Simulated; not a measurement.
# MgH2 (Pbcn): Si_Mg, q = +1

How does the lattice of MgH2 (Pbcn) respond to Si_Mg at charge +1, and which states lie at the filling edge? The model is a cell of 96 host atoms with 1 Mg taken out and 1 Si put in.

Program: an electronic-structure code. Level of theory: plane-wave PAW DFT, PBEsol; relaxation and single points of a defect supercell at fixed charge in a uniform background. Results are calculated unless marked as measured.

Most raw output is cut from this account.

## 1. Set-up

The cell holds 96 atoms: 31 Mg, 64 H and 1 Si. Its edges and angles: a = 8.952 Å, b = 10.787 Å, c = 9.789 Å, α = 90.0°, β = 90.0°, γ = 90.0°. It derives from MgH2 (space group Pbcn). Nearest the centre at fractional (0.500, 0.665, 0.375): Si76 at 0.00 Å, H33 at 1.90 Å, H84 at 1.90 Å, H35 at 1.94 Å, H94 at 1.94 Å, H31 at 1.99 Å, H78 at 1.99 Å, Mg86 at 3.06 Å. The cell carries charge +1.

Screening for the image-charge correction: ε∞ = (4.23, 4.33, 4.34), ε0 = (11.82, 11.40, 11.83), from a response run on this crystal (DFPT, PBEsol) at that run's own cell.

The cell's shortest repeat is 9.0 Å.

The total moment is held at 1 μB.

## 2. Geometry, PBEsol

Random displacements of about 0.05 Å break the site symmetry at the start, so that the relaxation can reach a distorted minimum if there is one. Forces are taken at one point at (¼, ¼, ¼). The cell holds 1 electron fewer than the neutral one, with a uniform background that keeps it neutral on the whole. The electron count is odd, so at least one spin is unpaired; this run locks the moment at 1 μB.

qp1_M1.relax/input.yaml reads:

```yaml
crystal:
  lattice:
    - [8.95206302, 0.0, 0.0]
    - [0.0, 10.78733776, 0.0]
    - [0.0, 0.0, 9.78929049]
  atoms:
    - { symbol: Mg, position: [0.25, 0.41523406, 0.375] }
    - { symbol: Mg, position: [0.0, 0.33476594, 0.125] }
[... 2 atom lines left out ...]
    - { symbol: H, position: [0.36499793, 0.4469636, 0.21055013] }
[... 1 atom line left out ...]
    - { symbol: H, position: [0.38500207, 0.3030364, 0.46055013] }
[... 1 atom line left out ...]
    - { symbol: H, position: [0.36499793, 0.0530364, 0.46055013] }
[... 7 atom lines left out ...]
    - { symbol: H, position: [0.36499793, 0.4469636, 0.71055013] }
[... 2 atom lines left out ...]
    - { symbol: H, position: [0.13500207, 0.4469636, 0.53944987] }
[... 4 atom lines left out ...]
    - { symbol: Mg, position: [0.25, 0.91523406, 0.375] }
[... 1 atom line left out ...]
    - { symbol: Mg, position: [0.25, 0.58476594, 0.125] }
    - { symbol: Mg, position: [0.0, 0.66523406, 0.375] }
    - { symbol: H, position: [0.36499793, 0.9469636, 0.21055013] }
    - { symbol: H, position: [0.11499793, 0.8030364, 0.28944987] }
    - { symbol: H, position: [0.38500207, 0.8030364, 0.46055013] }
[... 1 atom line left out ...]
    - { symbol: H, position: [0.36499793, 0.5530364, 0.46055013] }
[... 1 atom line left out ...]
    - { symbol: H, position: [0.38500207, 0.6969636, 0.21055013] }
    - { symbol: H, position: [0.13500207, 0.5530364, 0.28944987] }
[... 2 atom lines left out ...]
    - { symbol: Mg, position: [0.25, 0.58476594, 0.625] }
[... 1 atom line left out ...]
    - { symbol: H, position: [0.36499793, 0.9469636, 0.71055013] }
[... 1 atom line left out ...]
    - { symbol: H, position: [0.38500207, 0.8030364, 0.96055013] }
[... 1 atom line left out ...]
    - { symbol: H, position: [0.36499793, 0.5530364, 0.96055013] }
    - { symbol: H, position: [0.11499793, 0.6969636, 0.53944987] }
    - { symbol: H, position: [0.38500207, 0.6969636, 0.71055013] }
[... 1 atom line left out ...]
    - { symbol: Mg, position: [0.75, 0.41523406, 0.375] }
    - { symbol: Mg, position: [0.5, 0.33476594, 0.125] }
[... 2 atom lines left out ...]
    - { symbol: H, position: [0.86499793, 0.4469636, 0.21055013] }
    - { symbol: H, position: [0.61499793, 0.3030364, 0.28944987] }
[... 1 atom line left out ...]
    - { symbol: H, position: [0.63500207, 0.4469636, 0.03944987] }
[... 3 atom lines left out ...]
    - { symbol: H, position: [0.63500207, 0.0530364, 0.28944987] }
[... 1 atom line left out ...]
    - { symbol: Mg, position: [0.5, 0.33476594, 0.625] }
[... 5 atom lines left out ...]
    - { symbol: H, position: [0.63500207, 0.4469636, 0.53944987] }
[... 4 atom lines left out ...]
    - { symbol: Mg, position: [0.75, 0.91523406, 0.375] }
    - { symbol: Mg, position: [0.5, 0.83476594, 0.125] }
    - { symbol: Mg, position: [0.75, 0.58476594, 0.125] }
    - { symbol: Si, position: [0.5, 0.66523406, 0.375] }
[... 1 atom line left out ...]
    - { symbol: H, position: [0.61499793, 0.8030364, 0.28944987] }
    - { symbol: H, position: [0.88500207, 0.8030364, 0.46055013] }
[... 1 atom line left out ...]
    - { symbol: H, position: [0.86499793, 0.5530364, 0.46055013] }
    - { symbol: H, position: [0.61499793, 0.6969636, 0.03944987] }
    - { symbol: H, position: [0.88500207, 0.6969636, 0.21055013] }
    - { symbol: H, position: [0.63500207, 0.5530364, 0.28944987] }
[... 1 atom line left out ...]
    - { symbol: Mg, position: [0.5, 0.83476594, 0.625] }
    - { symbol: Mg, position: [0.75, 0.58476594, 0.625] }
[... 2 atom lines left out ...]
    - { symbol: H, position: [0.61499793, 0.8030364, 0.78944987] }
[... 1 atom line left out ...]
    - { symbol: H, position: [0.63500207, 0.9469636, 0.53944987] }
[... 1 atom line left out ...]
    - { symbol: H, position: [0.61499793, 0.6969636, 0.53944987] }
[... 1 atom line left out ...]
    - { symbol: H, position: [0.63500207, 0.5530364, 0.78944987] }
  host:
    repeats: [2, 2, 2]
    atoms:
      - { symbol: Mg, position: [0.5, 0.83046813, 0.75] }
      - { symbol: Mg, position: [0.0, 0.66953187, 0.25] }
      # ... 10 more atoms of the perfect host
total_charge: 1
basis:
  ecutwfc: 420
  xc_grid: 2
hamiltonian:
  xc: pbesol
kpoints:
  mp_grid: { grid: [1, 1, 1], shift: [0.25, 0.25, 0.25] }
magnetization:
  spin_polarized: true
  initial_magnetization: 1
  spin_locking: { lock_magnetization: hard }
scf:
  occupations: { method: fixed }
  max_iter: 60
output:
  forces: true
  charged_corrections:
    epsilon: [4.23, 4.33, 4.34]
    static_epsilon: [11.82, 11.4, 11.83]
    defect_position: [0.5, 0.665234, 0.375]
relax:
  f_tol: 0.02
  max_steps: 80
  random_displacement: { amplitude: 0.05, seed: 610 }
checkpoint:
  write: "../qp1_M1.relax.run"
  compress: false
  write_wavefunctions: true
  write_every: 100000
```

Started as:

```bash
$ dft run input.yaml --threads 4 --pin off --max-ram 7536MiB --backend cpu --events-out ev --progress --plain --runs-dir out
```

The job ended after 1.7 min (4 threads of Arm Neoverse V1, shared host; peak memory 2.9 GiB; 6.8 min of CPU time).

Step by step:

```csv
step,energy less that of the first step (eV),largest force component (eV/Å)
1,0.0000,0.9610
2,-1.6451,0.4164
3,-1.8254,0.1476
4,-1.8667,0.0377
5,-1.8681,0.0043
```

The atoms that moved most (Å, from the sites as typed, ahead of the random displacement, the mean shift of all atoms taken out):

```csv
atom,dx,dy,dz,length
H84,-0.180,0.236,0.127,0.322
H33,0.197,0.227,-0.116,0.322
H35,0.119,-0.079,0.203,0.248
H94,-0.117,-0.081,-0.200,0.245
H78,-0.098,-0.114,0.126,0.196
H31,0.087,-0.122,-0.124,0.195
Si76,0.001,0.130,0.003,0.130
Mg74,-0.006,0.050,-0.050,0.071
```

The largest force component ends at 0.0043 eV/Å, within the tolerance of 0.02 eV/Å. The energy fell by 1.87 eV, counted from the randomly displaced start.

Neighbours of Si76 at the end:

```csv
atom,distance (Å)
H33,1.668
H84,1.669
H94,1.682
H35,1.683
H31,1.708
H78,1.709
Mg86,3.046
Mg74,3.051
```

## 3. Single point on the relaxed structure

The relaxed structure is kept and the sampling changed to a 2×2×2 shifted mesh. This run also reports how far each state near the gap is spread, and the spin density at the nuclei.

The sampling is now a 2×2×2 shifted mesh.

qp1_M1.point/input.yaml reads:

```yaml
crystal:
  checkpoint: "../qp1_M1.relax.run"
  host: checkpoint
total_charge: 1
basis:
  ecutwfc: 420
  xc_grid: 2
hamiltonian:
  xc: pbesol
kpoints:
  mp_grid: { grid: [2, 2, 2], shift: [0.5, 0.5, 0.5] }
magnetization:
  spin_polarized: true
  initial_magnetization: 1
  spin_locking: { lock_magnetization: hard }
scf:
  occupations: { method: fermi_dirac, width: 0.01 }
  max_iter: 60
output:
  forces: true
  eigenvalues: true
  charged_corrections:
    epsilon: [4.23, 4.33, 4.34]
    static_epsilon: [11.82, 11.4, 11.83]
    defect_position: [0.5, 0.665234, 0.375]
  eigenstates: { localisation: true }
  populations: true
  efg: {}
  band_densities: [{ bands: [v1, v1] }, { bands: [c1, c1] }]
  write_density: true
  write_potential: true
  volumetric_format: npy
  elf: true
checkpoint:
  read: "../qp1_M1.relax.run"
  write: "../qp1_M1.point.run"
  compress: false
  write_wavefunctions: false
  write_every: 100000
```

It took 2.9 min on 4 threads; peak memory 5.3 GiB.

Under PBEsol at a 2×2×2 shifted mesh the largest force component on this structure is 0.02 eV/Å.

From eigenstates.tsv, first k-point; energies on the run's zero. The participation number counts the atoms that a state is spread over, of 96; bands count from 0.

```csv
spin,band,energy (eV),occupation,participation,largest share on,share
down,182,1.839,1.00,45.0,H46,0.06
down,183,1.895,1.00,37.9,H53,0.06
down,184,1.940,1.00,53.3,H9,0.05
down,185,1.997,1.00,45.9,H22,0.04
down,186,2.057,1.00,45.7,H93,0.04
down,187,2.081,1.00,51.8,H17,0.05
down,188,5.292,0.00,26.9,Si76,0.12
down,189,6.200,0.00,87.7,H31,0.02
down,190,6.303,0.00,81.6,Mg28,0.02
down,191,6.361,0.00,74.0,H35,0.03
down,192,6.531,0.00,71.2,H31,0.04
up,183,1.885,1.00,37.7,H53,0.05
up,184,1.928,1.00,52.2,H9,0.05
up,185,1.987,1.00,43.7,H22,0.05
up,186,2.048,1.00,44.7,H93,0.05
up,187,2.072,1.00,50.7,H17,0.05
up,188,5.055,1.00,25.3,Si76,0.12
up,189,6.151,0.00,83.8,H31,0.03
up,190,6.240,0.00,78.5,H78,0.03
up,191,6.282,0.00,65.9,H35,0.04
up,192,6.442,0.00,65.6,H31,0.04
up,193,6.572,0.00,76.9,H35,0.03
```

Under PBEsol at the first k-point of a 2×2×2 shifted mesh, the highest filled state is spin up, spread over 25 of 96 atoms, and the lowest empty one, 0.24 eV above it, is spin down, spread over 27 of 96 atoms.

Valence electrons by atom (Löwdin), nearest atoms first, with the excess over far atoms of the same element, which can also hold differences between inequivalent host sites (the log counts sites from 0):

```csv
atom,distance from the centre (Å),electrons,excess
Si76,0.13,3.773,-
H84,1.58,1.325,-0.342
H33,1.59,1.323,-0.344
H35,1.70,1.347,-0.320
H94,1.70,1.345,-0.321
H78,1.80,1.370,-0.297
H31,1.81,1.369,-0.298
H5,3.08,1.662,-0.005
```

The largest moments in the atoms' spheres: Si76 0.07, H84 0.02, H33 0.02, H35 0.01, H94 0.01, H78 0.01 μB.

Isotropic hyperfine couplings from the contact spin densities (Fermi contact term with core polarisation, no dipolar part), the largest:

```csv
atom,isotope,distance from the centre (Å),contact spin density (e/Å³),A (MHz)
Si76,29Si,0.13,11.0,-1452.9
H33,1H,1.59,0.0325,21.5
H84,1H,1.58,0.0324,21.5
Mg74,25Mg,3.12,0.378,-15.3
Mg86,25Mg,3.13,0.354,-14.3
Mg88,25Mg,4.89,0.346,-14.0
H82,1H,3.42,0.0211,14.0
H47,1H,3.43,0.0211,13.9
H29,1H,3.62,0.0210,13.9
H92,1H,3.61,0.0201,13.3
```

Spin density in the ac plane at fractional y = 0.665, through the centre, with atoms of Mg and H and Si within 0.45 Å of it.

Ten even steps from '0' (-0.32 × 1e-2 e/Å³) to '9' (4.13 × 1e-2 e/Å³), each cell a mean:
```
0000000000000112110000000
0000000000000111110000000
0000000000001111100000000
0000000011110000000000000
0000000111210000000000000
0000000112210000110000000
0000000012110011111100011
0000000000000112221100000
0000000000001123432100000
0000001111111134542110000
1110011111100124432110000
1110011111001001221100000
0000011110135420001100000
0000011001477883100000000
0000000002884695100000000
0000000002896684100100000
0000000000377641001100000
0000011110012210111110001
1000011233200001111100011
0000012345421111111100011
0000012344321100000000000
0000011233211000000000000
0100001122110011100000000
0100001111100112210000000
```
Columns run along a (9.0 Å), rows up along c (9.8 Å). Atoms in or near the plane, at fractional coordinates: Mg at (0.00, 0.38), H at (0.11, 0.04), H at (0.40, 0.23), Mg at (0.00, 0.88), H at (0.12, 0.54), H at (0.39, 0.71), Si at (0.50, 0.38), H at (0.61, 0.04), H at (0.88, 0.21), Mg at (0.50, 0.88), H at (0.60, 0.52), H at (0.89, 0.71).

Valence density in the ac plane at fractional y = 0.665, through the centre, with atoms of Mg and H and Si within 0.45 Å of it. It is the smooth field of the valence electrons, not physical close to the nuclei.

Values in e/Å³, 13 rows by 16 columns, each cell a mean:
```
 1  0  0  0  0  0  0  1  1  0  0  0  0  0  0  1
16  1  0  0  0  0  0  9 15  1  0  0  0  0  0  9
 1  0  0  0  0  0  0  1  1  0  0  0  0  0  0  1
 0  0  0  0  0  0  1  0  0  0  0  0  0  0  1  0
 0  0  0  0  0  0  0  0  0  0  0  0  0  0  0  0
 0  0  0  0  0  0  0  0  0  0  0  0  0  0  0  0
 0  0  0  0  0  0  0  0  0  1  0  0  0  0  0  0
 9  1  0  0  0  0  0  0  0  0  0  0  0  0  0  5
 9  1  0  0  0  0  0  0  0  0  0  0  0  0  0  5
 0  0  0  0  0  0  1  0  0  0  0  0  0  0  0  0
 0  0  0  0  0  0  0  0  0  0  0  0  0  0  0  0
 0  0  0  0  0  0  0  0  0  0  0  0  0  0  0  0
 0  1  1  0  0  0  0  0  0  1  0  0  0  0  0  0
```
Columns run along a (9.0 Å), rows up along c (9.8 Å). Atoms in or near the plane, at fractional coordinates: Mg at (0.00, 0.38), H at (0.11, 0.04), H at (0.40, 0.23), Mg at (0.00, 0.88), H at (0.12, 0.54), H at (0.39, 0.71), Si at (0.50, 0.38), H at (0.61, 0.04), H at (0.88, 0.21), Mg at (0.50, 0.88), H at (0.60, 0.52), H at (0.89, 0.71).

Electrostatic potential energy in the ac plane at fractional y = 0.665, through the centre, with atoms of Mg and H and Si within 0.45 Å of it. With pseudopotentials it is smooth inside the atoms' cores, unlike the true potential.

Ten even steps from '_' (-50 eV) to '@' (8 eV), each cell a mean:
```
##%%@@@@@@@@@@@@@@@@@@%%##%%%%@@@@@@@@@@@@@@@@%%%%
::++%%@@@@@@@@@@@@@@%%++::--**%%@@@@@@@@@@@@%%##--
__..**%%@@@@@@@@@@@@##..____==%%@@@@@@@@@@@@%%==__
__::##@@@@@@@@@@@@@@##::____++%%@@@@@@@@@@@@%%++__
++##%%@@@@@@@@@@@@@@%%##++**%%@@@@@@@@@@@@@@@@%%**
%%@@@@@@@@@@@@@@@@@@@@@@%%%%@@@@@@@@@@@@@@@@@@@@%%
@@@@@@@@@@@@@@@@@@####@@@@@@@@@@@@@@@@@@@@%%**%%@@
@@@@@@@@@@%%%%%%%%%%%%@@@@@@@@@@@@%%%%%%%%%%%%@@@@
@@@@@@@@%%%%##%%%%@@@@@@@@@@@@@@@@%%%%%%%%@@@@@@@@
@@@@@@@@%%%%%%%%%%@@@@@@@@@@@@@@@@%%%%%%%%@@@@@@@@
@@@@%%##%%@@%%@@@@@@@@@@@@@@%%##%%@@%%%%@@@@@@@@@@
@@@@%%%%@@@@@@@@@@@@@@@@@@@@##++%%@@@@@@@@@@@@@@@@
##%%@@@@@@@@@@@@@@@@@@%%####%%%%@@@@@@@@@@@@@@%%%%
::++%%@@@@@@@@@@@@@@##==..::++%%@@@@@@@@@@@@%%**--
__..**%%@@@@@@@@@@%%**..____--%%@@@@@@@@@@@@%%==__
__::##@@@@@@@@@@@@@@**::____==%%@@@@@@@@@@@@%%++__
++##%%@@@@@@@@@@@@@@%%**==++##@@@@@@@@@@@@@@@@%%**
%%@@@@@@@@@@@@@@@@%%**%%%%%%@@@@@@@@@@@@@@@@@@@@%%
@@@@@@@@@@@@@@@@@@##++%%@@@@@@@@@@@@@@@@@@%%##@@@@
@@@@@@@@@@%%%%%%@@@@@@@@@@@@@@@@@@%%%%%%%%%%%%@@@@
@@@@@@@@%%%%##%%%%@@@@@@@@@@@@@@@@%%####%%@@@@@@@@
@@@@@@@@%%%%%%%%@@@@@@@@@@@@@@@@@@%%%%##%%@@@@@@@@
@@@@##**%%@@%%@@@@@@@@@@@@@@%%**%%@@%%%%@@@@@@@@@@
@@@@%%%%@@@@@@@@@@@@@@@@@@@@@@%%@@@@@@@@@@@@@@@@@@
```
Columns run along a (9.0 Å; values clipped at the 3rd and 97th percentile), rows up along c (9.8 Å). Atoms in or near the plane, at fractional coordinates: Mg at (0.00, 0.38), H at (0.11, 0.04), H at (0.40, 0.23), Mg at (0.00, 0.88), H at (0.12, 0.54), H at (0.39, 0.71), Si at (0.50, 0.38), H at (0.61, 0.04), H at (0.88, 0.21), Mg at (0.50, 0.88), H at (0.60, 0.52), H at (0.89, 0.71).

## 4. A run that was set up wrongly

The same state is set up once more, with less care.

The cell differs from the one that the last finished run ended in (a 8.952 → 6.266 Å, b 10.787 → 7.551 Å, c 9.789 → 6.853 Å).

qp1_M1.try0/input.yaml reads:

```yaml
crystal:
  lattice:
    - [6.26644411, 0.0, 0.0]
    - [0.0, 7.55113643, 0.0]
    - [0.0, 0.0, 6.85250334]
  atoms:
    - { symbol: Mg, position: [0.24882969, 0.41049768, 0.37214929] }
    - { symbol: Mg, position: [-0.00409118, 0.33528791, 0.12446167] }
[... 2 atom lines left out ...]
    - { symbol: H, position: [0.36577168, 0.44813374, 0.21233204] }
[... 25 atom lines left out ...]
    - { symbol: H, position: [0.39426303, 0.79145815, 0.44824505] }
[... 1 atom line left out ...]
    - { symbol: H, position: [0.38650075, 0.57381929, 0.44902532] }
[... 1 atom line left out ...]
    - { symbol: H, position: [0.39777514, 0.68937767, 0.23167211] }
[... 32 atom lines left out ...]
    - { symbol: H, position: [0.63376541, 0.44735034, 0.53874331] }
[... 5 atom lines left out ...]
    - { symbol: Mg, position: [0.49879596, 0.83911569, 0.12022188] }
[... 1 atom line left out ...]
    - { symbol: Si, position: [0.49960838, 0.67703577, 0.37560909] }
[... 1 atom line left out ...]
    - { symbol: H, position: [0.60356353, 0.79217844, 0.30263791] }
[... 3 atom lines left out ...]
    - { symbol: H, position: [0.61087995, 0.69754458, 0.0426066] }
[... 1 atom line left out ...]
    - { symbol: H, position: [0.61443371, 0.57461085, 0.30273059] }
[... 1 atom line left out ...]
    - { symbol: Mg, position: [0.49969361, 0.83898703, 0.63052386] }
[... 7 atom lines left out ...]
    - { symbol: H, position: [0.60144771, 0.68923611, 0.51937585] }
[... 1 atom line left out ...]
    - { symbol: H, position: [0.63385311, 0.55178175, 0.78760709] }
  host:
    repeats: [2, 2, 2]
    atoms:
      - { symbol: Mg, position: [0.5, 0.83046813, 0.75] }
      - { symbol: Mg, position: [0.0, 0.66953187, 0.25] }
      # ... 10 more atoms of the perfect host
total_charge: 1
basis:
  ecutwfc: 420
  xc_grid: 2
hamiltonian:
  xc: pbesol
kpoints:
  mp_grid: { grid: [1, 1, 1], shift: [0.25, 0.25, 0.25] }
magnetization:
  spin_polarized: true
  initial_magnetization: 1
  spin_locking: { lock_magnetization: hard }
scf:
  occupations: { method: fixed }
  max_iter: 75
output:
  forces: true
  eigenvalues: true
  charged_corrections:
    epsilon: [4.23, 4.33, 4.34]
    static_epsilon: [11.82, 11.4, 11.83]
    defect_position: [0.5, 0.665234, 0.375]
```

Run time: 17 s. Hardware: 4 threads; peak memory 1.2 GiB; 64 s of CPU time.

The run finished. A setting was moved off its sound value on purpose, so it serves as a test and not as the result.

The fault put into the input: a lattice far too small.

What was changed: crystal.lattice.

From the caveats of place-levels on the PBEsol run of this state at a 2×2×2 shifted mesh, each cut to its opening words:

- charge +1 (1 μB): it parts from the run at its places by a charge that spreads by about 2 Å along one vector (1.7 Å or more is wide), by the spins about the atoms, where the [...]
- charge +1 (1 μB): its displacements don't fall off away from the defect: farther atoms stand 0.021 Å off the host's places

## 5. What came out

| Quantity | Value |
| --- | --- |
| charge | +1 |
| total moment | 1.00 μB, locked in the input |
| energy gained in the first finished relaxation of this state as set up | 1.87 eV, from the randomly displaced start |
| largest displacement from the ideal sites | 0.32 Å |
| neighbours of Si76 | H 1.67, H 1.67, H 1.68, H 1.68, H 1.71, H 1.71 Å |
| move of Si76 off its site | 0.13 Å |
| highest filled state at the first k-point | spin up, spread over 25 of 96 atoms |
| lowest empty state at the first k-point | 0.24 eV above it, spin down, spread over 27 of 96 atoms |
| largest contact hyperfine coupling | -1453 MHz (29Si, Si76) |

In words: At charge +1 the cell relaxes by 1.87 eV from its start (a figure that depends in part on that start) in its first finished relaxation; after the last one (PBEsol) atoms stand up to 0.32 Å from the ideal sites; at the first k-point the highest filled state is spread over 25 of 96 atoms and the lowest empty one lies 0.24 eV above it. place-levels (PBEsol) holds charge +1 at 1 μB, and puts (+2/+1) at 2.49 eV (no change of the lowest state) and (+1/0) at 2.47 eV (no change of the lowest state) above the valence top, with a gap of 3.40 eV. The energy fell by 1.868 eV from the randomly displaced start; against the sites as typed, H84 ends farthest off, by 0.32 Å, once the mean shift is taken out. Against a neutral run at the same places, place-levels reads the difference in charge as wide (1.98 Å where it is widest against the cell, wide from 1.70 Å); the carrier so read can be that of either run. Keep in mind: the images are only 9.0 Å apart; PBEsol makes the gap too small and tends to spread out bound carriers.

[Logs are printed without paths, hosts, clocks, repeated set-up lines and the standing remarks that a program may print on its own settings, such as how far it seeks lower states.]

[Hosts, paths, dates, database ids (printed as entryN), source tags and the programs' standing remarks are cut or masked in the printed files.]

[A defect's name tells the site on which it was built; relaxed atoms can leave that site.]

[For some hosts the program warned that the k-mesh of the response run may be too coarse for force constants and the static dielectric constant; such warnings are not shown here.]
